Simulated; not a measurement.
## ZrO2 (P2_1/c): V_O (site 1), q = −1

Aim: the structure, spin and electronic states of V_O (site 1) in ZrO2 (P2_1/c) with charge −1. The model is a cell of 24 host atoms with 1 O taken out.

Program: an electronic-structure code. Level of theory: plane-wave PAW DFT, r2SCAN; relaxation and single points of a defect supercell at fixed charge in a uniform background. Results are calculated unless marked as measured.

## (1) Set-up

The cell holds 23 atoms: 8 Zr and 15 O. Cell: a = 7.465 Å, b = 6.781 Å, c = 7.339 Å, α = 63.7°, β = 65.4°, γ = 61.8°. It derives from ZrO2 (space group P2_1/c). Nearest the centre at fractional (0.471, 0.373, 0.696): Zr5 at 2.05 Å, Zr2 at 2.07 Å, Zr7 at 2.16 Å, O12 at 2.55 Å, O23 at 2.58 Å, O11 at 2.80 Å, O10 at 2.80 Å, O21 at 2.85 Å. The cell carries charge −1.

Screening for the image-charge correction: ε∞ = principal values (4.99, 5.46, 5.48), ε0 = principal values (17.55, 22.75, 24.92), computed on the host (DFPT, PBEsol, on the r2SCAN cell), and a cell off the functional's own equilibrium shifts the ionic part.

The cell's shortest repeat is 6.8 Å.

Spin is on, and the cell's moment is fixed at 1 μB.

## (2) Relaxing the atoms, r2SCAN

Each atom starts 0.05 Å or so off its site in a random direction. Forces are taken at one point at (¼, ¼, ¼). The cell holds 1 electron more than the neutral one, with a uniform background that keeps it neutral on the whole. The electron count is odd, so at least one spin is unpaired; this run locks the moment at 1 μB.

The input, qm1_M1.relax/input.yaml:

```yaml
crystal:
  lattice:
    - [-0.87177064, 5.22701853, 5.25741753]
    - [4.28047292, 0.0, 5.2591817]
    - [5.15224356, 5.22701853, 0.00176417]
  atoms:
    - { symbol: Zr, position: [0.01213609, 0.77810413, 0.94575217] }
    - { symbol: Zr, position: [0.51213609, 0.27810413, 0.44575217] }
    - { symbol: Zr, position: [0.05424783, 0.23599239, 0.48786391] }
    - { symbol: Zr, position: [0.55424783, 0.73599239, 0.98786391] }
    - { symbol: Zr, position: [0.44575217, 0.26400761, 0.01213609] }
    - { symbol: Zr, position: [0.94575217, 0.76400761, 0.51213609] }
    - { symbol: Zr, position: [0.48786391, 0.72189587, 0.55424783] }
    - { symbol: Zr, position: [0.98786391, 0.22189587, 0.05424783] }
    - { symbol: O, position: [0.97056554, 0.87345925, 0.19574554] }
    - { symbol: O, position: [0.30425446, 0.03977033, 0.02943446] }
    - { symbol: O, position: [0.80425446, 0.53977033, 0.52943446] }
    - { symbol: O, position: [0.36453415, 0.65755895, 0.89283789] }
    - { symbol: O, position: [0.86453415, 0.15755895, 0.39283789] }
    - { symbol: O, position: [0.39283789, 0.08506901, 0.36453415] }
    - { symbol: O, position: [0.89283789, 0.58506901, 0.86453415] }
    - { symbol: O, position: [0.10716211, 0.41493099, 0.13546585] }
    - { symbol: O, position: [0.60716211, 0.91493099, 0.63546585] }
    - { symbol: O, position: [0.13546585, 0.84244105, 0.60716211] }
    - { symbol: O, position: [0.63546585, 0.34244105, 0.10716211] }
    - { symbol: O, position: [0.19574554, 0.46022967, 0.47056554] }
    - { symbol: O, position: [0.69574554, 0.96022967, 0.97056554] }
    - { symbol: O, position: [0.02943446, 0.12654075, 0.80425446] }
    - { symbol: O, position: [0.52943446, 0.62654075, 0.30425446] }
  host:
    repeats: [1, 1, 1]
    atoms:
      - { symbol: Zr, position: [0.01213609, 0.77810413, 0.94575217] }
      - { symbol: Zr, position: [0.51213609, 0.27810413, 0.44575217] }
      # ... 22 more atoms of the perfect host
total_charge: -1
basis:
  ecutwfc: 500
  xc_grid: 2
hamiltonian:
  xc: r2scan
  pseudopotentials: { kind: paw, paw: { folder: soft_1 } }
kpoints:
  mp_grid: { grid: [1, 1, 1], shift: [0.25, 0.25, 0.25] }
magnetization:
  spin_polarized: true
  initial_magnetization: 1
  spin_locking: { lock_magnetization: hard }
scf:
  occupations: { method: fixed }
  max_iter: 80
output:
  forces: true
  charged_corrections:
    epsilon: [[5.41, 0.0, 0.17], [0.0, 5.46, 0.0], [0.17, 0.0, 5.06]]
    static_epsilon: [[24.57, 0.0, 1.56], [0.0, 22.75, 0.0], [1.56, 0.0, 17.9]]
    defect_position: [0.470566, 0.373459, 0.695746]
relax:
  f_tol: 0.02
  max_steps: 80
  random_displacement: { amplitude: 0.05, seed: 7216 }
checkpoint:
  write: "../qm1_M1.relax.run"
  compress: false
  write_wavefunctions: true
  write_every: 100000
```

The run is started by

```console
$ dft run input.yaml --threads 4 --pin off --max-ram 7536MiB --backend cpu --events-out ev --progress --plain --runs-dir out
```

Numbers of over 12 decimals in the logs are rounded to 6 here.

Output:

```text
[... repeated set-up lines and file paths are left out, and long positions are rounded to six places ...]
Warning: This run holds its total moment fixed (magnetization.spin_locking.lock_magnetization: hard) and mixes its density by anderson or broyden (scf.mixing.algorithm, typed or taken by auto). [...]
Engine: dft, aarch64-unknown-linux-gnu
Pseudopotentials: kind: paw
Pseudopotential: Zr, paw, valence charge 12, recommended cutoff 500 eV (meta_gga), soft_1/Zr.paw
Pseudopotential: O, paw, valence charge 6, recommended cutoff 500 eV (meta_gga), soft_1/O.paw
Functional definition: r2SCAN
  parameter k0 = 0.174
  parameter k1 = 0.065
  parameter a1 = 4.9479
  exchange = r2scan_x(k0 = k0, k1 = k1, a1 = a1)
  correlation = r2scan_c
Crystal: 23 atoms, lattice volume = 283.190 Å³
Basis set: ecut = 500 eV, 7211 PW (Γ), exchange–correlation on 120×100×108 points (8 copies of the dense FFT grid, shifted against one another)
Bands: 117, of which v1, the nominal top of the filled ones, is band 94 counted from 1 (93 counted from 0)
Symmetry: 1 space group operations
k-points: 1
Non-local potential: Zr, projectors of the file, l = 0: 3, l = 1: 2, l = 2: 2, l = 3: 1
Non-local potential: O, projectors of the file, l = 0: 2, l = 1: 2, l = 2: 1
PAW form: soft (Blöchl's): semilocal exchange-correlation on the pseudo side does not see the compensation charge
PAW frozen core: Zr, regenerated for the run's functional (the file was generated under x = pbe(κ = 0.804, μ = 0.219515), c = pbe(β = 0.066725))
PAW frozen core: O, regenerated for the run's functional (the file was generated under x = pbe(κ = 0.804, μ = 0.219515), c = pbe(β = 0.066725))
PAW one-centre angular grid: Zr, 590 points (default); XC on 160 Gauss nodes
PAW one-centre angular grid: O, 302 points (default); XC on 160 Gauss nodes
Initial density: superposition of atomic densities (chi_scale 0.1, normalization cell, long waves kept (reshape's long-wave potential 0.09 eV rms))
Starting moments: Σ|m| = 1 μB on 23 of 23 sites
Initial wavefunctions: pseudopotential atomic-orbital guess
Functional: x = r2scan, c = r2scan; τ floored in thin density (d = 2e-4 eV/Å³)
SCF iter   1: F=—  HF=-42117.198727 eV  |F-HF|=—  |Δ(HF+E_count)|=         —  Δρ=2.73e-2 (↑2.67e-2 ↓2.73e-2)  dr2=9.17e0  dr2_τ=4.16e-1  dr2_m=7.48e-2  M=1.000 μB ∫|m|=1.020 μB  β_m=1.20  ethr=3.10e-3  ⟨swp⟩=5.0  Hψ=654  notcnv=0  defer=40
preconditioner: auto → Resta (q_TF=auto, 2.546 Å⁻¹)  ε∞=5.2  [insulator: Δε(μ)=0.209 eV  Ē_g=11.909 eV  n_scr=70 (ndim 8)  ℏωp=24.5 eV  f_vac=0.000  ε∞_Penn≈5.2]
spin=Collinear: Resta preconditioning applied to the charge; magnetization (m = ρ↑ − ρ↓) channel mixes plain (no charge-response kernel on spin).
SCF iter   2: F=—  HF=-42118.290388 eV  |F-HF|=—  |Δ(HF+E_count)|=    1.09e0  Δρ=2.03e-2 (↑2.03e-2 ↓2.02e-2)  dr2=5.03e0  dr2_τ=4.97e-2  dr2_m=1.88e-3  M=1.000 μB ∫|m|=1.085 μB  β_m=1.20  ethr=3.10e-3  ⟨swp⟩=2.0  Hψ=265  notcnv=0  defer=37  κ⁻¹=1.0e0(r=1)
SCF iter   3: F=—  HF=-42119.007501 eV  |F-HF|=—  |Δ(HF+E_count)|=   7.17e-1  Δρ=1.10e-2 (↑1.10e-2 ↓1.09e-2)  dr2=1.16e0  dr2_τ=1.88e-2  dr2_m=1.19e-2  M=1.000 μB ∫|m|=1.156 μB  β_m=1.20  ethr=2.69e-3  ⟨swp⟩=4.0  Hψ=600  notcnv=0  defer=37  κ⁻¹=1.7e-1(r=2)
SCF iter   4: F=—  HF=-42119.189337 eV  |F-HF|=—  |Δ(HF+E_count)|=   1.82e-1  Δρ=6.88e-3 (↑6.88e-3 ↓5.76e-3)  dr2=5.47e-1  dr2_τ=4.71e-3  dr2_m=4.91e-3  M=1.000 μB ∫|m|=1.155 μB  β_m=1.20  ethr=6.18e-4  ⟨swp⟩=2.5  Hψ=333  notcnv=0  defer=43  κ⁻¹=2.4e-2(r=3)
SCF iter   5: F=—  HF=-42119.153585 eV  |F-HF|=—  |Δ(HF+E_count)|=   3.58e-2  Δρ=3.89e-3 (↑3.36e-3 ↓3.89e-3)  dr2=1.88e-1  dr2_τ=1.96e-3  dr2_m=1.38e-3  M=1.000 μB ∫|m|=1.126 μB  β_m=1.20  ethr=2.92e-4  ⟨swp⟩=2.0  Hψ=411  notcnv=0  defer=42  κ⁻¹=1.5e-2(r=4)
SCF iter   6: F=—  HF=-42119.161768 eV  |F-HF|=—  |Δ(HF+E_count)|=   8.18e-3  Δρ=2.26e-3 (↑2.26e-3 ↓1.48e-3)  dr2=4.86e-2  dr2_τ=9.12e-4  dr2_m=3.06e-3  M=1.000 μB ∫|m|=1.123 μB  β_m=1.20  ethr=1.00e-4  ⟨swp⟩=3.0  Hψ=323  notcnv=0  defer=43  κ⁻¹=1.8e-3(r=5)
SCF iter   7: F=—  HF=-42119.165679 eV  |F-HF|=—  |Δ(HF+E_count)|=   3.91e-3  Δρ=1.49e-3 (↑1.49e-3 ↓1.10e-3)  dr2=2.38e-2  dr2_τ=3.16e-4  dr2_m=7.60e-4  M=1.000 μB ∫|m|=1.121 μB  β_m=1.20  ethr=2.60e-5  ⟨swp⟩=3.0  Hψ=335  notcnv=0  defer=43  κ⁻¹=7.3e-4(r=6)
SCF iter   8: F=—  HF=-42119.166886 eV  |F-HF|=—  |Δ(HF+E_count)|=   1.21e-3  Δρ=6.84e-4 (↑6.65e-4 ↓6.84e-4)  dr2=3.43e-3  dr2_τ=7.85e-5  dr2_m=9.34e-5  M=1.000 μB ∫|m|=1.127 μB  β_m=1.20  ethr=1.27e-5  ⟨swp⟩=3.0  Hψ=386  notcnv=0  defer=43  κ⁻¹=3.3e-4(r=7)
SCF iter   9: F=—  HF=-42119.168585 eV  |F-HF|=—  |Δ(HF+E_count)|=   1.70e-3  Δρ=4.91e-4 (↑4.91e-4 ↓3.91e-4)  dr2=2.00e-3  dr2_τ=3.42e-5  dr2_m=7.04e-5  M=1.000 μB ∫|m|=1.128 μB  β_m=1.20  ethr=1.83e-6  ⟨swp⟩=2.0  Hψ=241  notcnv=0  defer=43  κ⁻¹=7.5e-5(r=8)
SCF iter  10: F=—  HF=-42119.168964 eV  |F-HF|=—  |Δ(HF+E_count)|=   3.78e-4  Δρ=1.87e-4 (↑1.87e-4 ↓1.74e-4)  dr2=3.19e-4  dr2_τ=6.63e-6  dr2_m=8.54e-6  M=1.000 μB ∫|m|=1.125 μB  β_m=1.20  ethr=1.07e-6  ⟨swp⟩=2.0  Hψ=324  notcnv=0  defer=43  κ⁻¹=4.5e-5(r=8)
SCF iter  11: F=—  HF=-42119.169050 eV  |F-HF|=—  |Δ(HF+E_count)|=   8.66e-5  Δρ=8.87e-5 (↑8.87e-5 ↓7.84e-5)  dr2=7.16e-5  dr2_τ=1.42e-6  dr2_m=1.78e-6  M=1.000 μB ∫|m|=1.125 μB  β_m=1.20  ethr=1.71e-7  ⟨swp⟩=2.5  Hψ=378  notcnv=0  defer=43  κ⁻¹=4.5e-5(r=8)
SCF iter  12: F=—  HF=-42119.169068 eV  |F-HF|=—  |Δ(HF+E_count)|=   1.81e-5  Δρ=4.49e-5 (↑4.49e-5 ↓4.42e-5)  dr2=1.85e-5  dr2_τ=3.71e-7  dr2_m=2.73e-7  M=1.000 μB ∫|m|=1.125 μB  β_m=1.20  ethr=3.83e-8  ⟨swp⟩=2.0  Hψ=320  notcnv=0  defer=43  κ⁻¹=2.4e-5(r=8)
SCF iter  13: F=—  HF=-42119.169078 eV  |F-HF|=—  |Δ(HF+E_count)|=   9.88e-6  Δρ=2.61e-5 (↑2.61e-5 ↓2.41e-5)  dr2=4.71e-6  dr2_τ=1.35e-7  dr2_m=1.47e-7  M=1.000 μB ∫|m|=1.125 μB  β_m=1.20  ethr=5.35e-9  ⟨swp⟩=4.0  Hψ=687  notcnv=0  κ⁻¹=7.6e-6(r=8)
SCF iter  14: F=—  HF=-42119.169081 eV  |F-HF|=—  |Δ(HF+E_count)|=   2.84e-6  Δρ=1.44e-5 (↑1.44e-5 ↓1.29e-5)  dr2=1.68e-6  dr2_τ=3.33e-8  dr2_m=4.31e-8  M=1.000 μB ∫|m|=1.125 μB  β_m=1.20  ethr=2.52e-9  ⟨swp⟩=3.5  Hψ=618  notcnv=0  κ⁻¹=1.6e-5(r=8)
SCF iter  15: F=-42119.169082 eV  HF=-42119.169082 eV  |F-HF|=3.20e-8  |Δ(HF+E_count)|=   6.34e-7  Δρ=5.71e-6 (↑5.71e-6 ↓5.62e-6)  dr2=3.75e-7  dr2_τ=4.76e-9  dr2_m=5.96e-9  M=1.000 μB ∫|m|=1.125 μB  ethr=9.00e-10  ⟨swp⟩=3.0  Hψ=616  notcnv=0
SCF 1 converged in 15 iterations: F = -42119.169082 eV  dr2 = 3.75e-7
  greatest PAW one-centre occupation: 1.005 electrons in one spin orbital (limit 2), on the Zr atom at site 4 (counted from 0), in its partial waves of l = 0
[...]
relax step   9: F+E_penalty+E_count = -42119.86167645 eV  Δ(F+E_penalty+E_count) = -2.307e-4 eV  max|allowed force component| = 7.615e-3 eV/Å  Δτ_max = 0.0028 Å  (7 SCF iters, dr2 threshold 4.13e-7 eV, accepted)
iter 1 solved again at ethr=2.88e-11 eV; its pass at ethr=3.10e-3 eV (dr2=5.38e-8 eV) is discarded
SCF iter   1: F=—  HF=-42119.861676 eV  |F-HF|=—  |Δ(HF+E_count)|=         —  Δρ=2.80e-6 (↑2.80e-6 ↓2.72e-6)  dr2=5.38e-8  dr2_τ=1.02e-9  dr2_m=1.73e-10  M=1.000 μB ∫|m|=1.135 μB  β_m=1.20  ethr=2.88e-11  ⟨swp⟩=1.0  Hψ=578  notcnv=0  defer=36
SCF iter   2: F=-42119.861676 eV  HF=-42119.861676 eV  |F-HF|=9.68e-9  |Δ(HF+E_count)|=   8.72e-9  Δρ=2.04e-6 (↑2.04e-6 ↓2.03e-6)  dr2=2.97e-8  dr2_τ=5.69e-10  dr2_m=6.69e-12  M=1.000 μB ∫|m|=1.135 μB  ethr=2.88e-11  ⟨swp⟩=3.0  Hψ=602  notcnv=0
SCF 10 converged in 2 iterations: F = -42119.861676 eV  dr2 = 2.97e-8
relax step  10: F+E_penalty+E_count = -42119.86167646 eV  Δ(F+E_penalty+E_count) = -7.894e-9 eV  max|allowed force component| = 7.623e-3 eV/Å  Δτ_max = 0.0000 Å  (2 SCF iters, accepted)
NSCF: frozen V_eff on 1 k-points
the band table was solved once a step of the walk had ended and its energy, with any forces and stress, was formed, with the checks that follow a solve (1222 applications of the Hamiltonian). They found nothing against the state; [...]
iter 1 solved again at ethr=1.59e-11 eV; its pass at ethr=3.10e-3 eV (dr2=2.97e-8 eV) is discarded
SCF iter   1: F=—  HF=-42119.861676 eV  |F-HF|=—  |Δ(HF+E_count)|=         —  Δρ=2.04e-6 (↑2.04e-6 ↓2.03e-6)  dr2=2.97e-8  dr2_τ=5.69e-10  dr2_m=6.74e-12  M=1.000 μB ∫|m|=1.135 μB  β_m=1.20  ethr=1.59e-11  ⟨swp⟩=1.0  Hψ=654  notcnv=0
SCF iter   2: F=-42119.861676 eV  HF=-42119.861676 eV  |F-HF|=7.81e-9  |Δ(HF+E_count)|=   5.94e-9  Δρ=1.53e-6 (↑1.51e-6 ↓1.53e-6)  dr2=1.66e-8  dr2_τ=3.26e-10  dr2_m=1.24e-11  M=1.000 μB ∫|m|=1.135 μB  ethr=1.59e-11  ⟨swp⟩=2.5  Hψ=428  notcnv=0
SCF 11 converged in 2 iterations: F = -42119.861676 eV  dr2 = 1.66e-8
NSCF: frozen V_eff on 1 k-points
the band table was solved once a step of the walk had ended and its energy, with any forces and stress, was formed, with the checks that follow a solve (895 applications of the Hamiltonian). They found nothing against the state; [...]
SCF converged after 2 iterations
Stability not checked: this state was not tested for a lower state beside it, because the mixer in use, unlike msr1, does not test its closes by its own steps (another_mixer; see scf.mixing.algorithm and scf.lower_state_search)
Magnetization: 1.0000 μB (94.0000 up, 93.0000 down)
Absolute magnetization: 1.1467 μB (∫|ρ↑−ρ↓|, with the PAW one-centre terms)
Spin contamination: 0.0093 ħ² per cell (⟨S²⟩ above its minimum at these occupations)
Per-site moments (μB) at R_I (Å): [(0.053987, 0.857733), (0.010147, 0.841035), (0.00957223, 0.855910), [... 20 left out ...]
Free energy (F): -42119.861676 eV
Harris-Foulkes:  -42119.861676 eV  (|F-HF|=7.81e-9)
Internal energy: -42119.861676 eV  (E = F + TS)
E sigma→0 (E₀):  -42119.861676 eV
Fermi energy:    13.479244 (↑ 13.479244, ↓ 12.672857) eV
--- Per-component energies (eV) ---
  E_band       = -955.854464
  E_kinetic    = 5104.430240
  E_local      = -10073.857153  (includes V_loc(G=0)·N_el)
  E_nonlocal   = 1354.657634
  E_hartree    = 3542.948422
  E_xc         = -2281.863044
  E_vxc        = -3185.350411  (∫ρ·V_xc dr)
  E_paw        = -26317.925153  (= ΣΔE_a)
  E_vpaw       = -1435.994651  (= ΣTr[D̂ρ^β])
  E_aug_tail   = 0.004020  (compensation charges beyond the density's cutoff)
  E_vtau       = 194.358233  (kinetic-family band-sum trace: ∫τ·v_τ [+ j·A + Jᵃ·Aᵃ] dr)
  E_ewald      = -13446.459592
  E_core_change = -1.797051  (= ΣΔE_core)
  E_smearing   = -0.000000  (= −TS)
  E_closure    = 0.000000  (closes the sum)
  E_deformation_potential = -19.781942  (in the stress; not in F)
  Σ components = -42119.861676   (vs F -42119.861676, Δ=0.00e0)
--- Forces (eV/Å), atoms counted from 1 ---
  atom   1  Zr    -0.00033195    -0.00079307    -0.00471256
  atom   2  Zr     0.00190450     0.00731246    -0.00569768
  atom   3  Zr     0.00758290     0.00133720     0.00225353
  atom   4  Zr    -0.00256187     0.00055135     0.00731195
  atom   5  Zr    -0.00293868    -0.00441044    -0.00213429
  atom   6  Zr    -0.00043476    -0.00424814    -0.00657267
  atom   7  Zr     0.00137021     0.00056297    -0.00093294
  atom   8  Zr    -0.00474994    -0.00762593     0.00475217
  atom   9  O      0.00712540     0.00695323    -0.00068608
  atom  10  O     -0.00068737     0.00295826     0.00044846
  atom  11  O     -0.00320460     0.00309879     0.00277076
  atom  12  O      0.00133103    -0.00054971     0.00373457
  atom  13  O     -0.00120768    -0.00049791     0.00115486
  atom  14  O     -0.00329906    -0.00039514     0.00207028
  atom  15  O     -0.00112412     0.00282028    -0.00182996
  atom  16  O      0.00025042     0.00000937    -0.00499606
  atom  17  O     -0.00231382     0.00026656     0.00130034
  atom  18  O     -0.00060031     0.00327010     0.00124049
  atom  19  O     -0.00045765     0.00001248    -0.00239258
  atom  20  O      0.00318458    -0.00324244    -0.00024881
  atom  21  O      0.00430809    -0.00232049    -0.00091194
  atom  22  O     -0.00381883    -0.00284020     0.00355015
  atom  23  O      0.00006422    -0.00208645     0.00085711
  max |Σ_I F_I| component: 6.09e-4 eV/Å
--- Charged-cell corrections in eV (Makov–Payne, q = -1.000 e, ε = [[24.570, 0.000, 1.560], [0.000, 22.750, 0.000], [1.560, 0.000, 17.900]]) ---
  F (periodic)     = -42119.861676  (uncorrected; the corrections below are reported, never added to it)
  E_corr1          = +0.146547  (monopole, q²α_M/2ε̄L, of the cell on which ε is isotropic)
  F Makov-Payne    = -42119.715130  (F + E_corr1; no measured alignment; for a localised charge, not one spread in a band: unchecked)
  no potential alignment in this run, which stands beside a crystal: run the host's input off dft write-host-input, and read the two finished runs by dft place-levels (neither reads a slab, a wire or a sheet, whose cell leaves a vacuum)
--- Band table (eV) ---
  k-point 0 ↑: bands = ["-39.3154", "-39.2913", "-39.2531", "-39.2087", [... 109 left out ...] "16.6200", "16.7132", "16.9535", "17.1027"]
  k-point 0 ↓: bands = ["-39.2974", "-39.2679", "-39.1763", "-39.1339", [... 109 left out ...] "16.6773", "16.7611", "17.0108", "17.1364"]
--- Relaxed structure (10 steps of the walk, 8 accepted, 0 SCFs on fresh bases) ---
  F+E_penalty+E_count = -42119.86167646 eV   max|allowed force component| = 7.623e-3 eV/Å
  atoms:
    - { symbol: Zr, position: [0.015001, 0.771690, 0.942269] }
    - { symbol: Zr, position: [0.511087, 0.279615, 0.442196] }
    - { symbol: Zr, position: [0.053574, 0.235087, 0.485706] }
    - { symbol: Zr, position: [0.560790, 0.729244, 0.987218] }
    - { symbol: Zr, position: [0.436851, 0.265932, 0.008351] }
    - { symbol: Zr, position: [0.942927, 0.768418, 0.509256] }
    - { symbol: Zr, position: [0.487471, 0.721499, 0.555756] }
    - { symbol: Zr, position: [0.993983, 0.223296, 0.047471] }
    - { symbol: O, position: [0.954303, 0.876998, 0.195796] }
    - { symbol: O, position: [0.303829, 0.023235, 0.049357] }
    - { symbol: O, position: [0.801309, 0.532424, 0.545746] }
    - { symbol: O, position: [0.366595, 0.649680, 0.889746] }
    - { symbol: O, position: [0.865893, 0.155789, 0.390235] }
    - { symbol: O, position: [0.393633, 0.081300, 0.366737] }
    - { symbol: O, position: [0.895303, 0.581525, 0.856481] }
    - { symbol: O, position: [0.095698, 0.418681, 0.151062] }
    - { symbol: O, position: [0.604322, 0.921066, 0.640474] }
    - { symbol: O, position: [0.132563, 0.845706, 0.604028] }
    - { symbol: O, position: [0.634663, 0.347394, 0.105234] }
    - { symbol: O, position: [0.199569, 0.470263, 0.458554] }
    - { symbol: O, position: [0.698682, 0.966663, 0.951516] }
    - { symbol: O, position: [0.051687, 0.118122, 0.799780] }
    - { symbol: O, position: [0.540221, 0.617166, 0.313229] }
```

The job ended after 80 s (4 threads of Arm Neoverse V1, shared host; peak memory 0.89 GiB; 5.2 min of CPU time).

Step by step:

```
step  energy less that of the first step (eV)  largest force component (eV/Å)
   1                                   0.0000                          1.6539
   2                                  -0.4709                          0.7943
   3                                  -0.2330                          1.0518
   4                                  -0.6746                          0.2292
   5                                  -0.6737                          0.2398
   6                                  -0.6906                          0.0540
   7                                  -0.6921                          0.0334
   8                                  -0.6924                          0.0328
   9                                  -0.6926                          0.0076
  10                                  -0.6926                          0.0076
```

Relaxation steps 3, 5 were tried and not accepted.

The atoms that moved most (Å, from the sites as typed, ahead of the random displacement, the mean shift of all atoms taken out):

```
atom      dx      dy      dz  length
 O22  -0.071   0.092   0.076   0.139
 O10   0.039   0.101  -0.086   0.138
 O16   0.113   0.021  -0.037   0.121
 O21  -0.066  -0.085   0.053   0.120
  O9   0.037  -0.085  -0.063   0.112
 O11   0.062   0.069  -0.051   0.106
 O23   0.004   0.103   0.011   0.103
 O20  -0.015  -0.043   0.076   0.089
```

Final coordinates:

```xyz
23
Lattice="-0.8718 5.2270 5.2574 4.2805 0.0000 5.2592 5.1522 5.2270 0.0018" Properties=species:S:1:pos:R:3 pbc="T T T"
Zr    8.1449    5.0037    4.1390
Zr    3.0296    4.9828    4.1583
Zr    3.4621    2.8188    1.5189
Zr    7.7190    8.0915    6.7853
Zr    0.8005    2.3271    3.6953
Zr    5.0910    7.5906    8.9995
Zr    5.5268    5.4530    6.3583
Zr    0.3339    5.4437    6.4002
O     3.9308    6.0116    9.6298
O     0.0889    1.8461    1.7196
O     4.3923    7.0411    7.0139
O     7.0455    6.5669    5.3457
O     1.9226    6.5658    5.3724
O     1.8944    3.9745    2.4977
O     6.1215    9.1566    7.7668
O     2.4870    1.2898    2.7053
O     6.7156    6.5066    8.0224
O     6.6166    3.8502    5.1457
O     1.4759    3.8675    5.1639
O     4.2016    3.4400    3.5232
O     8.4311    8.6256    8.7588
O     4.5812    4.4506    0.8944
O     3.7846    4.4610    6.0865
```

The largest force component ends at 0.0076 eV/Å, within the tolerance of 0.02 eV/Å. The energy fell by 0.69 eV, counted from the randomly displaced start.

Neighbours of the ideal centre at the end:

```
atom  distance (Å)
 Zr5         2.017
 Zr2         2.088
 Zr7         2.160
 O12         2.491
 O23         2.523
 O11         2.769
 O21         2.769
 O20         2.867
 O17         2.906
 O10         2.926
```

(Part 1 of 2 ends here.)

[Logs are printed without paths, hosts, clocks, repeated set-up lines and the standing remarks that a program may print on its own settings, such as how far it seeks lower states.]

[Hosts, paths, dates, database ids (printed as entryN), source tags and the programs' standing remarks are cut or masked in the printed files.]

[A defect's name tells the site on which it was built; relaxed atoms can leave that site.]

[For some hosts the program warned that the k-mesh of the response run may be too coarse for force constants and the static dielectric constant; such warnings are not shown here.]
